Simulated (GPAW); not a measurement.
**Cost against accuracy in the optics of TaF3**

Aim: to see which settings the spectrum of TaF3 depends on, and what each costs.

Method: DFT, RPBE, plane-wave PAW (GPAW data sets), scalar-relativistic, RPA, optical limit, in GPAW 26.7.0.

## Step 1: Set-up

It takes space group Pm-3m (No. 221, cubic). Conventional cell: a = 3.901 Å, b = 3.901 Å, c = 3.901 Å, α = 90.00°, β = 90.00°, γ = 90.00°. Ta has 6 F at 1.95 Å nearest. F has 2 Ta at 1.95 Å nearest. Farther neighbours and most contacts between anions are not listed.

As a file:

```cif
data_structure
_symmetry_space_group_name_H-M 'P 1'
_symmetry_Int_Tables_number 1
_cell_length_a 3.9012
_cell_length_b 3.9012
_cell_length_c 3.9012
_cell_angle_alpha 90.000
_cell_angle_beta 90.000
_cell_angle_gamma 90.000
_cell_volume 59.37
loop_
_atom_site_label
_atom_site_type_symbol
_atom_site_fract_x
_atom_site_fract_y
_atom_site_fract_z
_atom_site_occupancy
Ta1 Ta 0.00000 0.00000 0.00000 1
F2 F 0.00000 0.00000 0.50000 1
F3 F 0.00000 0.50000 0.00000 1
F4 F 0.50000 0.00000 0.00000 1
```

## Step 2: Ground state

First the ground state: is it a metal or has it a gap?

This step: DFT, RPBE, plane-wave PAW (GPAW data sets), scalar-relativistic, ground state (GPAW 26.7.0).

gs.py reads:

```python
from ase import Atoms
from ase.dft.bandgap import bandgap
from gpaw import GPAW, PW, FermiDirac

atoms = Atoms(['Ta', 'F', 'F', 'F'],
              cell=[[3.90120000, 0.00000000, 0.00000000],
                    [0.00000000, 3.90120000, 0.00000000],
                    [0.00000000, 0.00000000, 3.90120000]],
              scaled_positions=[[0.00000000, 0.00000000, 0.00000000],
                                [0.00000000, 0.00000000, 0.50000000],
                                [0.00000000, 0.50000000, 0.00000000],
                                [0.50000000, 0.00000000, 0.00000000]],
              pbc=[True, True, True])
atoms.calc = GPAW(mode=PW(450), xc='RPBE', kpts={'size': (6, 6, 6), 'gamma': True},
                  occupations=FermiDirac(0.05), maxiter=150, txt='gs.txt')
print('energy (eV)', atoms.get_potential_energy())
print('Fermi level (eV)', atoms.calc.get_fermi_level())
print('valence electrons', atoms.calc.get_number_of_electrons())
print('gap (eV)', bandgap(atoms.calc, output=None)[0])
print('direct gap (eV)', bandgap(atoms.calc, direct=True, output=None)[0])
atoms.calc.write('gs.gpw')
```

Run with:

```console
$ OMP_NUM_THREADS=1 python gs.py
```

Numbers of over 12 decimals in the logs are rounded to 6 here.

What it wrote:

```text
__  _  _
 | _ |_)|_||  |
 |__||  | ||/\| - 26.7.0

Versions:
  Python: 3.12.14
  ASE:    3.29.0
  Numpy:  2.5.5
  Scipy:  1.18.1
  Libxc:  7.0.0

Input parameters:
  mode=PW(ecut=450.000000),
  kpts=MonkhorstPack(size=(6, 6, 6), gamma=True),
  maxiter=150,
  occupations=Occupations(name='fermi-dirac', width=0.05, fixmagmom=False),
  xc=XC(name='RPBE')

Diagonalizing LCAO Hamiltonian
Converting LCAO to pw mode
[...]
| band index |      eig [eV] | occ [0-2] |
|          0 |       -62.391 |     2.000 |
|        ... |               |           |
|         12 |        -1.648 |     2.000 |
|         13 |        -1.599 |     2.000 |
[...]
|         23 |        17.233 |     0.000 |
|         24 |        17.233 |     0.000 |

No gap
No difference between direct/indirect transitions

--- standard output ---
energy (eV) -21.434459
Fermi level (eV) 7.704654
valence electrons 34.0
gap (eV) 0.0
direct gap (eV) 0.0
[key lines of the parts left out:]
Converged in 9 steps
Free energy:     -21.446145
dipole moment: (-37.149739, -37.149739, -37.149739)  # |e|*Ang
```

Run time: 8.8 s. Hardware: 1 thread of Arm Neoverse V2, shared host; peak memory 0.15 GiB.

Numbers from this step:

| Quantity | Value |
| --- | --- |
| energy | -21.43 eV |
| Fermi energy | 7.705 eV |
| electrons | 34 |

There are states at the Fermi level within the smearing, so the occupations stay smeared and the carriers get a Drude term.

## Step 3: Bands for the response

The response needs many more empty bands than the density does.

This step: DFT, RPBE, plane-wave PAW (GPAW data sets), scalar-relativistic, bands at fixed density (GPAW 26.7.0).

nscf.py reads:

```python
from ase.dft.bandgap import bandgap
from gpaw import GPAW, FermiDirac

calc = GPAW('gs.gpw').fixed_density(kpts={'size': (8, 8, 8), 'gamma': True}, nbands=53, convergence={'bands': 47},
                                    occupations=FermiDirac(0.05), txt='nscf.txt')
print('gap (eV)', bandgap(calc, output=None)[0])
print('direct gap (eV)', bandgap(calc, direct=True, output=None)[0])
print('top band over the Fermi level (eV)', min(calc.get_eigenvalues(kpt=k)[46] for k in range(len(calc.get_ibz_k_points()))) - calc.get_fermi_level())
calc.write('full.gpw', mode='all')
```

Run with:

```console
$ OMP_NUM_THREADS=1 python nscf.py
```

What it wrote:

```text
Diagonalizing LCAO Hamiltonian
Converting LCAO to pw mode
convergence criteria:
- Maximum integral of absolute [eigenst]ate change: 4e-08 eV^2 / valence electron
maximum number of iterations: 150

SCF iterations
|iter     |      energy | eigst |  dens |
|iter:   1||             | +3.27 |       |
|iter:   2||             | +2.00 |       |
|iter:   3||             | +0.90 |       |
[...]
|iter:  12||             | -6.79 |       |
|iter:  13||             | -7.27 |       |
|iter:  14||             | -7.73c|       |
SCF steps: 14
  __  _  _
 | _ |_)|_||  |
 |__||  | ||/\| - 26.7.0

Versions:
  Python: 3.12.14
  ASE:    3.29.0
  Numpy:  2.5.5
  Scipy:  1.18.1
  Libxc:  7.0.0

Input parameters:
  mode=PW(ecut=450.000000),
  convergence={'bands': 47},
  gpts=array([20, 20, 20]),
  kpts=MonkhorstPack(size=(8, 8, 8), gamma=True),
  maxiter=150,
  nbands=53,
  occupations=Occupations(name='fermi-dirac', width=0.05, fixmagmom=False),
  parallel={},
  xc=XC(name='RPBE')

--- standard output ---
gap (eV) 0.0
direct gap (eV) 0.0
top band over the Fermi level (eV) 28.860725
```

Elapsed: 37 s, on 1 thread; peak memory 0.19 GiB.

## Step 4: Dielectric function, RPA

Transitions between filled and empty bands, summed over the zone, give the optical response, so mesh, band count and broadening shape it.

The induced potential is part of this response.

This step: DFT, RPBE, plane-wave PAW (GPAW data sets), scalar-relativistic, RPA, optical limit (GPAW 26.7.0).

df.py reads:

```python
from gpaw.response.df import DielectricFunction

df = DielectricFunction('full.gpw', frequencies={'type': 'nonlinear', 'domega0': 0.03, 'omega2': 8},
                        ecut=50,
                        eta=0.1,
                        nbands=47,
                        rate=0.2,
                        txt='df.txt')
for direction in ['x']:
    df.get_dielectric_function(xc='RPA', direction=direction, filename=f'df_{direction}.csv')
```

Run with:

```console
$ OMP_NUM_THREADS=1 python df.py
```

What it wrote:

```text
Using integrator: PointIntegrator
NonLinearFrequencyDescriptor(from 0.000 to 102.839 eV, 543 points)
Nonperiodic BCs:  [False False False]
Using integrator: PointIntegrator
NonLinearFrequencyDescriptor(from 0.000 to 102.839 eV, 543 points)
Nonperiodic BCs:  [False False False]
Using integrator: PointIntegrator

Calculating chi0 body with:
    Ground state adapter containing:
    Number of spins: 1
    Number of kpoints: 512
    Number of irreducible kpoints: 35
    Number of completely occupied states: 16
    Number of partially occupied states: 20

[...]
Integral kind: spectral function wings

Calculating drude chi0 with:
    Number of frequency points:543
    Plasma frequency decay rate: 0.2 eV

    Ground state adapter containing:
    Number of spins: 1
    Number of kpoints: 512
    Number of irreducible kpoints: 35
    Number of completely occupied states: 16
    Number of partially occupied states: 20

Symmetries of q_c:
    Direct symmetries (Uq -> q): 48
    Indirect symmetries (TUq -> q): 0
In total 48 allowed symmetries.

35 groups of equivalent kpoints. 93.1640625% reduction.

Integral kind: intraband
Plasma frequency:
[[2.48+0.j 0.  -0.j 0.  +0.j]
 [0.  -0.j 2.48+0.j 0.  +0.j]
 [0.  +0.j 0.  +0.j 2.48+0.j]]
```

It took 8 s on 1 thread; peak memory 0.3 GiB.

Numbers from this step:

```
centre of weight of the strongest loss peak in the window : 1.826 eV
```

The Im ε, E ∥ x has structure finer than the step of the table below, so its rows give means over 0.5 eV, whole bins alone (the curve runs from 0.619 to 25.0 eV). Peaks (eV: height): 9.82: 2.81, 10.81: 1.55, 13.08: 2.49, 13.77: 2.89, 16.23: 1.32, 21.62: 0.969.

Sum at mesh points, not converged in k. Table of Im ε, E ∥ x by photon energy; means over each step:

| photon energy (eV) | Im ε, E ∥ x |
| --- | --- |
| 1.0 | 2.78 |
| 1.5 | 0.825 |
| 2.0 | 0.350 |
| 2.5 | 0.189 |
| 3.0 | 0.125 |
| 3.5 | 0.0856 |
| 4.0 | 0.0588 |
| 4.5 | 0.0462 |
| 5.0 | 0.0333 |
| 5.5 | 0.0275 |
| 6.0 | 0.0294 |
| 6.5 | 0.0644 |
| 7.0 | 0.115 |
| 7.5 | 0.0776 |
| 8.0 | 0.0897 |
| 8.5 | 0.278 |
| 9.0 | 0.436 |
| 9.5 | 1.64 |
| 10.0 | 2.25 |
| 10.5 | 1.12 |
| 11.0 | 1.18 |
| 11.5 | 1.18 |
| 12.0 | 1.53 |
| 12.5 | 2.12 |
| 13.0 | 2.43 |
| 13.5 | 2.32 |
| 14.0 | 2.35 |
| 14.5 | 1.29 |
| 15.0 | 0.781 |
| 15.5 | 0.783 |
| 16.0 | 1.06 |
| 16.5 | 0.920 |
| 17.0 | 0.687 |
| 17.5 | 0.597 |
| 18.0 | 0.817 |
| 18.5 | 0.846 |
| 19.0 | 0.727 |
| 19.5 | 0.821 |
| 20.0 | 0.838 |
| 20.5 | 0.863 |
| 21.0 | 0.830 |
| 21.5 | 0.947 |
| 22.0 | 0.736 |
| 22.5 | 0.460 |
| 23.0 | 0.402 |
| 23.5 | 0.389 |
| 24.0 | 0.379 |
| 24.5 | 0.347 |

## Step 5: Local-field cutoff, 20 eV

The size of the dielectric matrix is changed.

Changes to df.py since step 4:

```diff
@@ -3,3 +3,3 @@
 df = DielectricFunction('full.gpw', frequencies={'type': 'nonlinear', 'domega0': 0.03, 'omega2': 8},
-                        ecut=50,
+                        ecut=20,
                         eta=0.1,
```

Run with:

```console
$ OMP_NUM_THREADS=1 python df.py
```

What it wrote:

```text
Using integrator: PointIntegrator
NonLinearFrequencyDescriptor(from 0.000 to 102.839 eV, 543 points)
Nonperiodic BCs:  [False False False]
Using integrator: PointIntegrator
NonLinearFrequencyDescriptor(from 0.000 to 102.839 eV, 543 points)
Nonperiodic BCs:  [False False False]
Using integrator: PointIntegrator

Calculating chi0 body with:
    Ground state adapter containing:
    Number of spins: 1
    Number of kpoints: 512
    Number of irreducible kpoints: 35
    Number of completely occupied states: 16
    Number of partially occupied states: 20

[...]
Integral kind: spectral function wings

Calculating drude chi0 with:
    Number of frequency points:543
    Plasma frequency decay rate: 0.2 eV

    Ground state adapter containing:
    Number of spins: 1
    Number of kpoints: 512
    Number of irreducible kpoints: 35
    Number of completely occupied states: 16
    Number of partially occupied states: 20

Symmetries of q_c:
    Direct symmetries (Uq -> q): 48
    Indirect symmetries (TUq -> q): 0
In total 48 allowed symmetries.

35 groups of equivalent kpoints. 93.1640625% reduction.

Integral kind: intraband
Plasma frequency:
[[2.48+0.j 0.  -0.j 0.  +0.j]
 [0.  -0.j 2.48+0.j 0.  +0.j]
 [0.  +0.j 0.  +0.j 2.48+0.j]]
```

Run time: 7.3 s. Hardware: 1 thread; peak memory 0.23 GiB.

Read-outs, printed or worked out from the files:

```
centre of weight of the strongest loss peak in the window : 1.815 eV
```

The local-field cutoff is low, so local fields may not be converged.

The Im ε has structure finer than the step of the table below, so its rows give means over 0.5 eV, whole bins alone (the curve runs from 0.619 to 25.0 eV). Peaks (eV: height): base run 9.82: 2.81, 10.81: 1.55, 13.08: 2.49, 13.77: 2.89, 16.23: 1.32, 21.62: 0.969; local-field cutoff, 20 eV 9.82: 2.94, 10.81: 1.56, 13.77: 2.91, 16.23: 1.35, 21.48: 1.06.

The runs together. Im ε against photon energy; means over each step:

| photon energy (eV) | base run | local-field cutoff, 20 eV |
| --- | --- | --- |
| 1.0 | 2.78 | 2.78 |
| 1.5 | 0.825 | 0.825 |
| 2.0 | 0.350 | 0.350 |
| 2.5 | 0.189 | 0.189 |
| 3.0 | 0.125 | 0.125 |
| 3.5 | 0.0856 | 0.0860 |
| 4.0 | 0.0588 | 0.0594 |
| 4.5 | 0.0462 | 0.0467 |
| 5.0 | 0.0333 | 0.0336 |
| 5.5 | 0.0275 | 0.0278 |
| 6.0 | 0.0294 | 0.0297 |
| 6.5 | 0.0644 | 0.0648 |
| 7.0 | 0.115 | 0.115 |
| 7.5 | 0.0776 | 0.0789 |
| 8.0 | 0.0897 | 0.0921 |
| 8.5 | 0.278 | 0.283 |
| 9.0 | 0.436 | 0.462 |
| 9.5 | 1.64 | 1.77 |
| 10.0 | 2.25 | 2.29 |
| 10.5 | 1.12 | 1.13 |
| 11.0 | 1.18 | 1.19 |
| 11.5 | 1.18 | 1.18 |
| 12.0 | 1.53 | 1.54 |
| 12.5 | 2.12 | 2.14 |
| 13.0 | 2.43 | 2.44 |
| 13.5 | 2.32 | 2.33 |
| 14.0 | 2.35 | 2.37 |
| 14.5 | 1.29 | 1.29 |
| 15.0 | 0.781 | 0.784 |
| 15.5 | 0.783 | 0.794 |
| 16.0 | 1.06 | 1.09 |
| 16.5 | 0.920 | 0.950 |
| 17.0 | 0.687 | 0.711 |
| 17.5 | 0.597 | 0.620 |
| 18.0 | 0.817 | 0.851 |
| 18.5 | 0.846 | 0.877 |
| 19.0 | 0.727 | 0.760 |
| 19.5 | 0.821 | 0.863 |
| 20.0 | 0.838 | 0.881 |
| 20.5 | 0.863 | 0.911 |
| 21.0 | 0.830 | 0.906 |
| 21.5 | 0.947 | 1.04 |
| 22.0 | 0.736 | 0.748 |
| 22.5 | 0.460 | 0.472 |
| 23.0 | 0.402 | 0.427 |
| 23.5 | 0.389 | 0.417 |
| 24.0 | 0.379 | 0.411 |
| 24.5 | 0.347 | 0.388 |

The centre of weight of the strongest loss peak goes from 1.83 to 1.81 eV, at about the same cost with the bands' step included (this step alone took 7.3 s, against 8 s).

## Step 6: Another setting tried

In this try the input is made faulty on purpose, to show what that does.

Changes to df.py since step 5:

```diff
@@ -3,3 +3,3 @@
 df = DielectricFunction('full.gpw', frequencies={'type': 'nonlinear', 'domega0': 0.03, 'omega2': 8},
-                        ecut=20,
+                        ecut=50,
                         eta=0.1,
@@ -7,2 +7,3 @@
                         rate=0.2,
+                        intraband=False,
                         txt='df.txt')
```

Run with:

```console
$ OMP_NUM_THREADS=1 python df.py
```

What it wrote:

```text
Using integrator: PointIntegrator
NonLinearFrequencyDescriptor(from 0.000 to 102.839 eV, 543 points)
Nonperiodic BCs:  [False False False]
Using integrator: PointIntegrator
NonLinearFrequencyDescriptor(from 0.000 to 102.839 eV, 543 points)
Nonperiodic BCs:  [False False False]

Calculating chi0 body with:
    Ground state adapter containing:
    Number of spins: 1
    Number of kpoints: 512
    Number of irreducible kpoints: 35
    Number of completely occupied states: 16
    Number of partially occupied states: 20

    Linear response parametrization:
    q_c: [0.0, 0.0, 0.0]
    Number of frequency points: 543
    Planewave cutoff: 50.0
    Number of bands: 47
    Number of planewaves: 57
    Broadening (eta): 0.1

Integrating chi0 body.

Symmetries of q_c:
    Direct symmetries (Uq -> q): 48
    Indirect symmetries (TUq -> q): 0
In total 48 allowed symmetries.

35 groups of equivalent kpoints. 93.1640625% reduction.

Integral kind: spectral function

Calculating chi0 optical extensions with:
    Ground state adapter containing:
    Number of spins: 1
    Number of kpoints: 512
    Number of irreducible kpoints: 35
    Number of completely occupied states: 16
    Number of partially occupied states: 20

    Linear response parametrization:
    Number of frequency points: 543
    Planewave cutoff: 50.0
    Number of bands: 47
    Number of planewaves: 57
    Broadening (eta): 0.1
Integrating chi0 head and wings.

Symmetries of q_c:
    Direct symmetries (Uq -> q): 48
    Indirect symmetries (TUq -> q): 0
In total 48 allowed symmetries.

35 groups of equivalent kpoints. 93.1640625% reduction.

Integral kind: spectral function wings
```

Wall time 7.7 s (1 thread); peak memory 0.3 GiB.

The run finished. A setting was moved off its sound value on purpose, so it serves as a test and not as the result.

The fault put into the input: the carriers' term left out of a metal.

The base run's input doesn't have this fault.

Another loss peak is now the strongest, at 22.0 eV against 1.83 eV before, at about the same cost with the bands' step included (this step alone took 7.7 s, against 8 s).

The Im ε has structure finer than the step of the table below, so its rows give means over 0.5 eV, whole bins alone (the curve runs from 0.619 to 25.0 eV). Peaks (eV: height): sound run 9.82: 2.81, 10.81: 1.55, 13.08: 2.49, 13.77: 2.89, 16.23: 1.32, 21.62: 0.969; this run 9.82: 2.81, 10.81: 1.55, 13.77: 2.89, 16.23: 1.32, 21.62: 0.969.

The runs together. The Im ε by photon energy; means over each step:

| photon energy (eV) | sound run | this run |
| --- | --- | --- |
| 1.0 | 2.78 | 0.221 |
| 1.5 | 0.825 | 0.0792 |
| 2.0 | 0.350 | 0.0375 |
| 2.5 | 0.189 | 0.0299 |
| 3.0 | 0.125 | 0.0328 |
| 3.5 | 0.0856 | 0.0278 |
| 4.0 | 0.0588 | 0.0201 |
| 4.5 | 0.0462 | 0.0191 |
| 5.0 | 0.0333 | 0.0136 |
| 5.5 | 0.0275 | 0.0127 |
| 6.0 | 0.0294 | 0.0179 |
| 6.5 | 0.0644 | 0.0554 |
| 7.0 | 0.115 | 0.108 |
| 7.5 | 0.0776 | 0.0718 |
| 8.0 | 0.0897 | 0.0849 |
| 8.5 | 0.278 | 0.274 |
| 9.0 | 0.436 | 0.433 |
| 9.5 | 1.64 | 1.64 |
| 10.0 | 2.25 | 2.25 |
| 10.5 | 1.12 | 1.12 |
| 11.0 | 1.18 | 1.18 |
| 11.5 | 1.18 | 1.17 |
| 12.0 | 1.53 | 1.53 |
| 12.5 | 2.12 | 2.12 |
| 13.0 | 2.43 | 2.43 |
| 13.5 | 2.32 | 2.31 |
| 14.0 | 2.35 | 2.35 |
| 14.5 | 1.29 | 1.29 |
| 15.0 | 0.781 | 0.780 |
| 15.5 | 0.783 | 0.782 |
| 16.0 | 1.06 | 1.06 |
| 16.5 | 0.920 | 0.920 |
| 17.0 | 0.687 | 0.687 |
| 17.5 | 0.597 | 0.597 |
| 18.0 | 0.817 | 0.817 |
| 18.5 | 0.846 | 0.845 |
| 19.0 | 0.727 | 0.727 |
| 19.5 | 0.821 | 0.821 |
| 20.0 | 0.838 | 0.837 |
| 20.5 | 0.863 | 0.862 |
| 21.0 | 0.830 | 0.830 |
| 21.5 | 0.947 | 0.946 |
| 22.0 | 0.736 | 0.736 |
| 22.5 | 0.460 | 0.459 |
| 23.0 | 0.402 | 0.402 |
| 23.5 | 0.389 | 0.389 |
| 24.0 | 0.379 | 0.379 |
| 24.5 | 0.347 | 0.346 |

## Step 7: Fewer bands

The geometry of step 4 again, with the band count changed.

How many empty bands does the window need?

Changes to df.py since step 6:

```diff
@@ -5,5 +5,4 @@
                         eta=0.1,
-                        nbands=47,
+                        nbands=27,
                         rate=0.2,
-                        intraband=False,
                         txt='df.txt')
```

Run with:

```console
$ OMP_NUM_THREADS=1 python df.py
```

What it wrote:

```text
Using integrator: PointIntegrator
NonLinearFrequencyDescriptor(from 0.000 to 81.948 eV, 522 points)
Nonperiodic BCs:  [False False False]
Using integrator: PointIntegrator
NonLinearFrequencyDescriptor(from 0.000 to 81.948 eV, 522 points)
Nonperiodic BCs:  [False False False]
Using integrator: PointIntegrator

Calculating chi0 body with:
    Ground state adapter containing:
    Number of spins: 1
    Number of kpoints: 512
    Number of irreducible kpoints: 35
    Number of completely occupied states: 16
    Number of partially occupied states: 20

[...]
Integral kind: spectral function wings

Calculating drude chi0 with:
    Number of frequency points:522
    Plasma frequency decay rate: 0.2 eV

    Ground state adapter containing:
    Number of spins: 1
    Number of kpoints: 512
    Number of irreducible kpoints: 35
    Number of completely occupied states: 16
    Number of partially occupied states: 20

Symmetries of q_c:
    Direct symmetries (Uq -> q): 48
    Indirect symmetries (TUq -> q): 0
In total 48 allowed symmetries.

35 groups of equivalent kpoints. 93.1640625% reduction.

Integral kind: intraband
Plasma frequency:
[[2.48+0.j 0.  -0.j 0.  +0.j]
 [0.  -0.j 2.48+0.j 0.  +0.j]
 [0.  +0.j 0.  +0.j 2.48+0.j]]
```

It took 5.3 s on 1 thread; peak memory 0.3 GiB.

Numbers from this step:

```
centre of weight of the strongest loss peak in the window : 1.918 eV
```

The runs together. The Im ε by photon energy; read off at these points:

| photon energy (eV) | base run | fewer bands |
| --- | --- | --- |
| 1.0 | 2.51 | 2.51 |
| 2.0 | 0.331 | 0.330 |
| 3.0 | 0.116 | 0.116 |
| 4.0 | 0.0583 | 0.0604 |
| 5.0 | 0.0344 | 0.0348 |
| 6.0 | 0.0293 | 0.0295 |
| 7.0 | 0.118 | 0.127 |
| 8.0 | 0.0800 | 0.0832 |
| 9.0 | 0.369 | 0.389 |
| 9.8 | 2.78 | 2.74 |
| 10.0 | 2.30 | 2.34 |
| 10.8 | 1.54 | 1.56 |
| 11.0 | 1.15 | 1.17 |
| 12.0 | 1.60 | - |
| 13.0 | 2.42 | - |
| 13.8 | 2.85 | - |
| 14.0 | 2.23 | - |
| 15.0 | 0.716 | - |
| 16.0 | 1.11 | - |
| 17.0 | 0.725 | - |
| 18.0 | 0.837 | - |
| 19.0 | 0.672 | - |
| 20.0 | 0.805 | - |
| 21.0 | 0.840 | - |
| 22.0 | 0.742 | - |
| 23.0 | 0.414 | - |
| 24.0 | 0.387 | - |

The centre of weight of the strongest loss peak goes from 1.83 to 1.92 eV, at about the same cost with the bands' step included (this step alone took 5.3 s, against 8 s).

The most distinct maxima of the Im ε (base run) lie at 9.82, 10.81, 13.08, 13.77 and 16.23 eV, the highest at 13.8 eV. 

## Step 8: Runs side by side

Missteps, static runs and runs along another axis are left out of this table.

Times include the step that made the bands; memory is that of the last step alone.

Times are for 1 thread of Arm Neoverse V2, shared host. The runs compared:

| no. | run | centre of weight of the strongest loss peak in the window (eV) | time | memory (GiB) |
| --- | --- | --- | --- | --- |
| 1 | dielectric function, RPA | 1.826 | 45 s | 0.3 |
| 2 | local-field cutoff, 20 eV | 1.815 | 45 s | 0.23 |
| 3 | fewer bands | 1.918 | 43 s | 0.3 |

## Step 9: Outcome

```yaml
centre_of_weight_of_the_strongest_loss_peak_in_the_window_first_axis: 1.83 eV
```

**Reading.** The centre of weight of the loss peak, missteps apart, moves most in “fewer bands” (+5 %). It changes by under 1 % in “local-field cutoff, 20 eV”. The carriers' damping of 0.2 eV is typed, not computed; it shapes the response at the lowest energies. The run has no spin polarisation; magnetic order or correlation, untested here, could change the spectrum. Spin-orbit coupling is left out although heavy atoms are present. In this version of GPAW the matrix elements of the optical limit are incomplete, which can lower ε − 1 by up to a tenth where first-row anions or d states rule, and shift it by more in d metals. GPAW's carrier term has the form −ωp²/(ω + i·rate)², which damps like twice the rate and fails at low energy, so the curves leave the lowest energies out. In the base run the sum runs over mesh points 0.20 Å⁻¹ apart with no interpolation, so peaks are partly noise of the mesh, and the Drude plasma energy, a sum over the Fermi surface, isn't converged.

[Machine, clock and banner lines and Python warnings are left out of the logs.]

[Logs are printed without paths, hosts, clocks, repeated set-up lines and the standing remarks that a program may print on its own settings, such as how far it seeks lower states.]

[Hosts, paths, dates, database ids (printed as entryN), source tags and the programs' standing remarks are cut or masked in the printed files.]
